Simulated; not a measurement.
# The antisite P_Ga in GaP (F-43m) at charge +2

Wanted: the geometry of P_Ga at charge +2 in GaP (F-43m), and the states that it brings. We take a cell of 54 host atoms with 1 Ga taken out and 1 P put in.

Method: plane-wave PAW DFT, r2SCAN and HSE06; relaxation and single points of a defect supercell at fixed charge in a uniform background.

### 1. Set-up

The cell holds 54 atoms: 26 Ga and 28 P. Its edges and angles: a = 11.565 Å, b = 11.565 Å, c = 11.565 Å, α = 60.0°, β = 60.0°, γ = 60.0°. It derives from GaP (space group F-43m). Nearest the centre at fractional (0.667, 0.333, 0.667): P47 at 0.00 Å, P24 at 2.36 Å, P40 at 2.36 Å, P28 at 2.36 Å, P22 at 2.36 Å, Ga41 at 3.85 Å, Ga11 at 3.85 Å, Ga5 at 3.85 Å. The cell carries charge +2.

Coordinates:

```xyz
54
Lattice="0.0000 8.1774 8.1774 8.1774 0.0000 8.1774 8.1774 8.1774 0.0000" Properties=species:S:1:pos:R:3 pbc="T T T"
Ga    0.0000    0.0000    0.0000
P     4.0887    4.0887    4.0887
Ga    2.7258    2.7258    0.0000
P     6.8145    6.8145    4.0887
Ga    5.4517    5.4517    0.0000
P     9.5404    9.5404    4.0887
Ga    2.7258    0.0000    2.7258
P     6.8145    4.0887    6.8145
Ga    5.4516    2.7258    2.7258
P     9.5403    6.8145    6.8145
Ga    8.1774    5.4517    2.7258
P    12.2662    9.5404    6.8145
Ga    5.4517    0.0000    5.4517
P     9.5404    4.0887    9.5404
Ga    8.1774    2.7258    5.4517
P    12.2662    6.8145    9.5404
Ga   10.9033    5.4517    5.4517
P    14.9920    9.5404    9.5404
Ga    0.0000    2.7258    2.7258
P     4.0887    6.8145    6.8145
Ga    2.7258    5.4516    2.7258
P     6.8145    9.5403    6.8145
Ga    5.4517    8.1774    2.7258
P     9.5404   12.2662    6.8145
Ga    2.7258    2.7258    5.4516
P     6.8145    6.8145    9.5403
Ga    5.4516    5.4516    5.4516
P     9.5403    9.5403    9.5403
Ga    8.1774    8.1774    5.4516
P    12.2662   12.2662    9.5403
Ga    5.4517    2.7258    8.1774
P     9.5404    6.8145   12.2662
Ga    8.1774    5.4516    8.1774
P    12.2662    9.5403   12.2662
Ga   10.9033    8.1774    8.1774
P    14.9920   12.2662   12.2662
Ga    0.0000    5.4517    5.4517
P     4.0887    9.5404    9.5404
Ga    2.7258    8.1774    5.4517
P     6.8145   12.2662    9.5404
Ga    5.4517   10.9033    5.4517
P     9.5404   14.9920    9.5404
Ga    2.7258    5.4517    8.1774
P     6.8145    9.5404   12.2662
Ga    5.4516    8.1774    8.1774
P     9.5403   12.2662   12.2662
P     8.1774   10.9033    8.1774
P    12.2662   14.9920   12.2662
Ga    5.4517    5.4517   10.9033
P     9.5404    9.5404   14.9920
Ga    8.1774    8.1774   10.9033
P    12.2662   12.2662   14.9920
Ga   10.9033   10.9033   10.9033
P    14.9920   14.9920   14.9920
```

The host's dielectric constants go in as inputs: 10.68 for the electrons alone, 12.72 with the ions, computed on the host (DFPT, PBEsol).

The cell's shortest repeat is 11.6 Å.

### 2. Relaxing the atoms, r2SCAN

Random displacements of about 0.05 Å break the site symmetry at the start, so that the relaxation can reach a distorted minimum if there is one. Forces are taken on a 2×2×2 shifted mesh. The cell holds 2 electrons fewer than the neutral one, with a uniform background that keeps it neutral on the whole.

Input file qp2.relax/input.yaml:

```yaml
crystal:
  lattice:
    - [0.0, 2.7258125, 2.7258125]
    - [2.7258125, 0.0, 2.7258125]
    - [2.7258125, 2.7258125, 0.0]
  atoms:
    - { symbol: Ga, position: [0.0, 0.0, 0.0] }
    - { symbol: P, position: [0.75, 0.75, 0.75] }
  supercell: [3, 3, 3]
  defects: [{ substitution: { at: 46, symbol: P } }]
total_charge: 2
basis:
  ecutwfc: 500
  xc_grid: 2
hamiltonian:
  xc: r2scan
  pseudopotentials: { kind: paw, paw: { folder: soft_1 } }
kpoints:
  mp_grid: { grid: [2, 2, 2], shift: [0.5, 0.5, 0.5] }
scf:
  occupations: { method: fixed }
  max_iter: 80
output:
  forces: true
  charged_corrections:
    epsilon: 10.68
    static_epsilon: 12.72
    defect_position: [0.666667, 0.333333, 0.666667]
relax:
  f_tol: 0.02
  max_steps: 60
  random_displacement: { amplitude: 0.05, seed: 1229 }
checkpoint:
  write: "../qp2.relax.run"
  compress: false
  write_wavefunctions: true
  write_every: 100000
```

Launch:

```sh
$ dft run input.yaml --threads 32 --pin off --max-ram 84787MiB --backend cuda --events-out ev --progress --plain --runs-dir out --max-vram 78GiB
```

Numbers of over 12 decimals in the logs are rounded to 6 here.

The log of the run:

```text
[... repeated set-up lines and file paths are left out, and long positions are rounded to six places ...]
Engine: dft, aarch64-unknown-linux-gnu
Pseudopotentials: kind: paw
Pseudopotential: Ga, paw, valence charge 13, recommended cutoff 500 eV (meta_gga), soft_1/Ga.paw
Pseudopotential: P, paw, valence charge 5, recommended cutoff 500 eV (meta_gga), soft_1/P.paw
Functional definition: r2SCAN
  parameter k0 = 0.174
  parameter k1 = 0.065
  parameter a1 = 4.9479
  exchange = r2scan_x(k0 = k0, k1 = k1, a1 = a1)
  correlation = r2scan_c
[...]
Crystal: 54 atoms, lattice volume = 1093.658 Å³
Basis set: ecut = 500 eV, 27725 PW (Γ), exchange–correlation on 180×180×180 points (8 copies of the dense FFT grid, shifted against one another)
Bands: 292, of which v1, the nominal top of the filled ones, is band 238 counted from 1 (237 counted from 0)
Symmetry: 1 space group operations
k-points: 4 of 8 (time reversal used)
Non-local potential: Ga, projectors of the file, l = 0: 2, l = 1: 2, l = 2: 3, l = 3: 1
Non-local potential: P, projectors of the file, l = 0: 2, l = 1: 2, l = 2: 1
PAW form: soft (Blöchl's): semilocal exchange-correlation on the pseudo side does not see the compensation charge
PAW frozen core: Ga, regenerated for the run's functional (the file was generated under x = pbe(κ = 0.804, μ = 0.219515), c = pbe(β = 0.066725))
PAW frozen core: P, regenerated for the run's functional (the file was generated under x = pbe(κ = 0.804, μ = 0.219515), c = pbe(β = 0.066725))
PAW one-centre angular grid: Ga, 590 points (default); XC on 160 Gauss nodes
PAW one-centre angular grid: P, 302 points (default); XC on 160 Gauss nodes
Initial density: superposition of atomic densities (chi_scale 0.1, normalization cell, long waves kept (reshape's long-wave potential 0.12 eV rms))
Initial wavefunctions: pseudopotential atomic-orbital guess
[...]
Functional: x = r2scan, c = r2scan; τ floored in thin density (d = 2e-4 eV/Å³)
SCF iter   1: F=—  HF=-119849.061247 eV  |Δ(HF+E_count)|=         —  Δρ=5.93e-2  dr2=3.39e1  dr2_τ=4.30e-1  Hψ=3547
preconditioner: auto → Resta (q_TF=auto, 2.375 Å⁻¹)  ε∞=3.7  [insulator: Δε(μ)=1.724 eV  Ē_g=14.923 eV  n_scr=258 (ndim 8)  ℏωp=24.5 eV  f_vac=0.000  ε∞_Penn≈3.7]
SCF iter   2: F=—  HF=-119844.173778 eV  |Δ(HF+E_count)|=    4.89e0  Δρ=3.06e-2  dr2=7.49e0  dr2_τ=5.24e-2  Hψ=1643
[...]
SCF iter   8: F=-119843.597293 eV  HF=-119843.597300 eV  |Δ(HF+E_count)|=   3.69e-5  Δρ=2.23e-5  dr2=8.51e-6  dr2_τ=1.19e-7  Hψ=4364
SCF 1 converged in 8 iterations: F = -119843.597293 eV  dr2 = 8.51e-6
  greatest PAW one-centre occupation: 0.993 electrons in one spin orbital (limit 2), on the Ga atom at site 28 (counted from 0), in its partial waves of l = 2
relax step   1: F+E_penalty+E_count = -119843.59729341 eV  Δ(F+E_penalty+E_count) = +0.000e0 eV  max|allowed force component| = 1.278e0 eV/Å  Δτ_max = 0.0000 Å  (8 SCF iters, dr2 threshold 1.00e-5 eV, accepted)
[... the SCF cycles and remarks between the steps are left out from here to the last step ...]
relax step   2: F+E_penalty+E_count = -119844.77107495 eV  Δ(F+E_penalty+E_count) = -1.174e0 eV  max|allowed force component| = 5.170e-1 eV/Å  Δτ_max = 0.0733 Å  (7 SCF iters, dr2 threshold 1.00e-4 eV, accepted)
relax step   3: F+E_penalty+E_count = -119844.94378258 eV  Δ(F+E_penalty+E_count) = -1.727e-1 eV  max|allowed force component| = 1.879e-2 eV/Å  Δτ_max = 0.0824 Å  (6 SCF iters, dr2 threshold 1.67e-5 eV, accepted)
[...]
iter 1 solved again at ethr=7.60e-10 eV; its pass at ethr=3.10e-3 eV (dr2=3.62e-6 eV) is discarded
[...]
SCF iter   4: F=-119844.943784 eV  HF=-119844.943784 eV  |Δ(HF+E_count)|=   3.72e-8  Δρ=1.32e-6  dr2=1.68e-8  dr2_τ=3.43e-10  Hψ=4140
SCF 4 converged in 4 iterations: F = -119844.943784 eV  dr2 = 1.68e-8
relax step   4: F+E_penalty+E_count = -119844.94378405 eV  Δ(F+E_penalty+E_count) = -1.475e-6 eV  max|allowed force component| = 1.866e-2 eV/Å  Δτ_max = 0.0000 Å  (4 SCF iters, accepted)
[...]
NSCF: frozen V_eff on 4 k-points
the band table was solved once a step of the walk had ended and its energy, with any forces and stress, was formed, with the checks that follow a solve (5819 applications of the Hamiltonian). They found nothing against the state; [...]
[...]
iter 1 solved again at ethr=3.68e-12 eV; its pass at ethr=3.10e-3 eV (dr2=1.75e-8 eV) is discarded
SCF iter   1: F=—  HF=-119844.943784 eV  |Δ(HF+E_count)|=         —  Δρ=1.32e-6  dr2=1.68e-8  dr2_τ=3.43e-10  Hψ=4196
[...]
SCF iter   2: F=-119844.943784 eV  HF=-119844.943784 eV  |Δ(HF+E_count)|=   6.81e-9  Δρ=7.00e-7  dr2=6.23e-9  dr2_τ=6.27e-11  Hψ=3088
SCF 5 converged in 2 iterations: F = -119844.943784 eV  dr2 = 6.23e-9
[...]
NSCF: frozen V_eff on 4 k-points
the band table was solved once a step of the walk had ended and its energy, with any forces and stress, was formed, with the checks that follow a solve (4192 applications of the Hamiltonian). They found nothing against the state; [...]
SCF converged after 2 iterations
Free energy (F): -119844.943784 eV
Harris-Foulkes:  -119844.943784 eV  (|F-HF|=4.42e-9)
Internal energy: -119844.943784 eV  (E = F + TS)
E sigma→0 (E₀):  -119844.943784 eV
Fermi energy:    6.704054 eV
--- Per-component energies (eV) ---
  E_band       = -1774.438000
  E_kinetic    = 4789.865827
  E_local      = -44293.494900  (includes V_loc(G=0)·N_el)
  E_nonlocal   = -1477.462303
  E_hartree    = 26780.096151
  E_xc         = -3383.277306
  E_vxc        = -3301.669648  (∫ρ·V_xc dr)
  E_paw        = -68030.669529  (= ΣΔE_a)
  E_vpaw       = -11209.590384  (= ΣTr[D̂ρ^β])
  E_aug_tail   = 0.000805  (compensation charges beyond the density's cutoff)
  E_vtau       = 157.720427  (kinetic-family band-sum trace: ∫τ·v_τ [+ j·A + Jᵃ·Aᵃ] dr)
  E_ewald      = -34210.479248
  E_core_change = -19.523281  (= ΣΔE_core)
  E_smearing   = -0.000000  (= −TS)
  E_closure    = -0.000000  (closes the sum)
  E_deformation_potential = 26.814580  (in the stress; not in F)
  Σ components = -119844.943784   (vs F -119844.943784, Δ=0.00e0)
--- Forces (eV/Å), atoms counted from 1 ---
  atom   1  Ga     0.00293144    -0.00293353     0.00150577
  atom   2  P     -0.00261348    -0.00960446     0.01196093
  [... 2 atoms left out ...]
  atom   5  Ga    -0.00121490    -0.00213964    -0.00591616
  [... 1 atom left out ...]
  [... 48 more lines of this table ...]
  max |Σ_I F_I| component: 9.10e-4 eV/Å
--- Charged-cell corrections in eV (Makov–Payne, q = +2.000 e, ε = 12.720) ---
  F (periodic)     = -119844.943784  (uncorrected; the corrections below are reported, never added to it)
  E_corr1          = +0.634708  (monopole, q²α_M/2εL)
  F Makov-Payne    = -119844.309076  (F + E_corr1; no measured alignment; for a localised charge, not one spread in a band: unchecked)
  no potential alignment in this run, which stands beside a crystal: run the host's input off dft write-host-input, and read the two finished runs by dft place-levels (neither reads a slab, a wire or a sheet, whose cell leaves a vacuum)
--- Band table (eV) ---
  k-point 0: bands = ["-8.3466", "-8.2641", "-8.2640", "-8.2637", "-8.2538", "-8.2536", "-8.2505", "-8.2504", "-8.2486", "-8.2481", [... rest cut ...]
  k-point 1: bands = ["-8.3446", "-8.2680", "-8.2644", "-8.2636", "-8.2533", "-8.2531", "-8.2510", "-8.2503", "-8.2493", "-8.2484", [... rest cut ...]
--- Relaxed structure (4 steps of the walk, 4 accepted, 0 SCFs on fresh bases) ---
  F+E_penalty+E_count = -119844.94378405 eV   max|allowed force component| = 1.866e-2 eV/Å
  atoms:
    - { symbol: Ga, position: [0.000657, -0.000231, 0.000400] }
    - { symbol: P, position: [0.249818, 0.250165, 0.250181] }
    [... 2 atoms left out ...]
    - { symbol: Ga, position: [-0.002152, -0.004271, 0.669476] }
    [... 1 atom left out ...]
  [... 48 more lines of this table ...]
```

Run time: 6.8 s. Hardware: 1 × NVIDIA GB200 with 32 threads of Arm Neoverse V2, shared host; peak memory 2.8 GiB.

The steps of the relaxation:

```
step  energy less that of the first step (eV)  largest force component (eV/Å)
   1                                   0.0000                          1.2776
   2                                  -1.1738                          0.5170
   3                                  -1.3465                          0.0188
   4                                  -1.3465                          0.0187
```

The atoms that moved most (Å, from the sites as typed, ahead of the random displacement, the mean shift of all atoms taken out):

```
atom      dx      dy      dz  length
 P40   0.056  -0.056  -0.056   0.097
 P22   0.055   0.054   0.056   0.095
 P24  -0.055  -0.055   0.055   0.095
 P28  -0.054   0.056  -0.054   0.095
Ga43   0.014   0.013   0.058   0.061
Ga53   0.015   0.056   0.016   0.061
Ga45  -0.015  -0.016   0.056   0.060
Ga11   0.057   0.015   0.015   0.060
```

The largest force component ends at 0.0187 eV/Å, within the tolerance of 0.02 eV/Å. The energy fell by 1.35 eV, counted from the randomly displaced start.

Neighbours of P47 at the end:

```
atom  distance (Å)
 P24         2.265
 P40         2.265
 P28         2.265
 P22         2.265
Ga35         3.871
Ga41         3.873
 Ga9         3.873
Ga43         3.874
Ga51         3.875
Ga37         3.875
Ga29         3.875
 Ga5         3.876
Ga25         3.876
Ga11         3.877
Ga53         3.877
Ga45         3.878
```

### 3. Single point

This run also reports how far each state near the gap is spread.

Input file qp2.semi/input.yaml:

```yaml
crystal:
  checkpoint: "../qp2.relax.run"
  host: checkpoint
total_charge: 2
basis:
  ecutwfc: 500
  xc_grid: 2
hamiltonian:
  xc: r2scan
  pseudopotentials: { kind: paw, paw: { folder: soft_1 } }
kpoints:
  mp_grid: { grid: [2, 2, 2], shift: [0.5, 0.5, 0.5] }
scf:
  occupations: { method: fixed }
  max_iter: 80
output:
  forces: true
  charged_corrections:
    epsilon: 10.68
    static_epsilon: 12.72
    defect_position: [0.666667, 0.333333, 0.666667]
  eigenvalues: true
  eigenstates: { localisation: true }
checkpoint:
  read: "../qp2.relax.run"
  write: "../qp2.semi.run"
  compress: false
  write_wavefunctions: false
  write_every: 100000
```

The log of the run:

```text
[...]
crystal.checkpoint: the structure is that of <dir>, a `relax` run, at its step 4: its result, under r2scan at a charge of 2 e; 54 atoms read, 0 with a starting moment; crystal.structure_sha256 for this input is
[...]
device memory: the entry about to start is reckoned to put 14.4 GiB on a device that reports 144.7 GiB free (of which the cap on the GPU budget leaves the run 78.0 GiB)
GPU FFT provider: cuFFT
GPU libraries: cuBLAS 13.8.1, cuFFT 12.4.0, cuSOLVER 12.3.2
GPU matrix products: emulated (plane waves: as basis.precision tells), large ones in fixed point in workspaces of 1.00 GiB
Crystal: 54 atoms, lattice volume = 1093.658 Å³
Basis set: ecut = 500 eV, 27725 PW (Γ), exchange–correlation on 180×180×180 points (8 copies of the dense FFT grid, shifted against one another)
Bands: 292, of which v1, the nominal top of the filled ones, is band 238 counted from 1 (237 counted from 0)
Symmetry: 1 space group operations
[...]
k-points: 4 of 8 (time reversal used)
[...]
GPU buffer pool allocated for 729000 grid points (all kernels)
GPU transforms: local potential and band sums: pruned to the plane-wave sphere, on 90×90×90
[...]
SCF iter   1: F=—  HF=-119844.943784 eV  |Δ(HF+E_count)|=         —  Δρ=7.00e-7  dr2=6.23e-9  dr2_τ=6.27e-11  Hψ=2871
[...]
SCF iter   2: F=-119844.943784 eV  HF=-119844.943784 eV  |Δ(HF+E_count)|=   3.14e-9  Δρ=4.23e-7  dr2=2.74e-9  dr2_τ=2.48e-11  Hψ=2136
SCF 1 converged in 2 iterations: F = -119844.943784 eV  dr2 = 2.74e-9
[...]
SCF converged after 2 iterations
Free energy (F): -119844.943784 eV
[...]
Internal energy: -119844.943784 eV  (E = F + TS)
E sigma→0 (E₀):  -119844.943784 eV
Fermi energy:    6.704054 eV
[...]
--- Forces (eV/Å), atoms counted from 1 ---
  atom   1  Ga     0.00293198    -0.00293445     0.00150629
  atom   2  P     -0.00261366    -0.00960526     0.01196113
  [... 2 atoms left out ...]
  atom   5  Ga    -0.00121511    -0.00213962    -0.00591717
  [... 1 atom left out ...]
  [... 48 more lines of this table ...]
  max |Σ_I F_I| component: 9.08e-4 eV/Å
--- Charged-cell corrections in eV (Makov–Payne, q = +2.000 e, ε = 10.680 of the electrons, 12.720 with the ions) ---
[...]
E_corr1          = +0.755944  (monopole, q²α_M/2εL)
  F Makov-Payne    = n/a  (the rows are of the electrons' constant alone; dft place-levels tells what screens the charge)
[...]
--- Band table (eV) ---
[...]
```

Wall time 3 s (1 × NVIDIA GB200 with 32 threads); peak memory 2 GiB.

(Part 1 of 2 ends here.)

[Logs are printed without paths, hosts, clocks, repeated set-up lines and the standing remarks that a program may print on its own settings, such as how far it seeks lower states.]

[Hosts, paths, dates, database ids (printed as entryN), source tags and the programs' standing remarks are cut or masked in the printed files.]

[A defect's name tells the site on which it was built; relaxed atoms can leave that site.]

[For some hosts the program warned that the k-mesh of the response run may be too coarse for force constants and the static dielectric constant; such warnings are not shown here.]
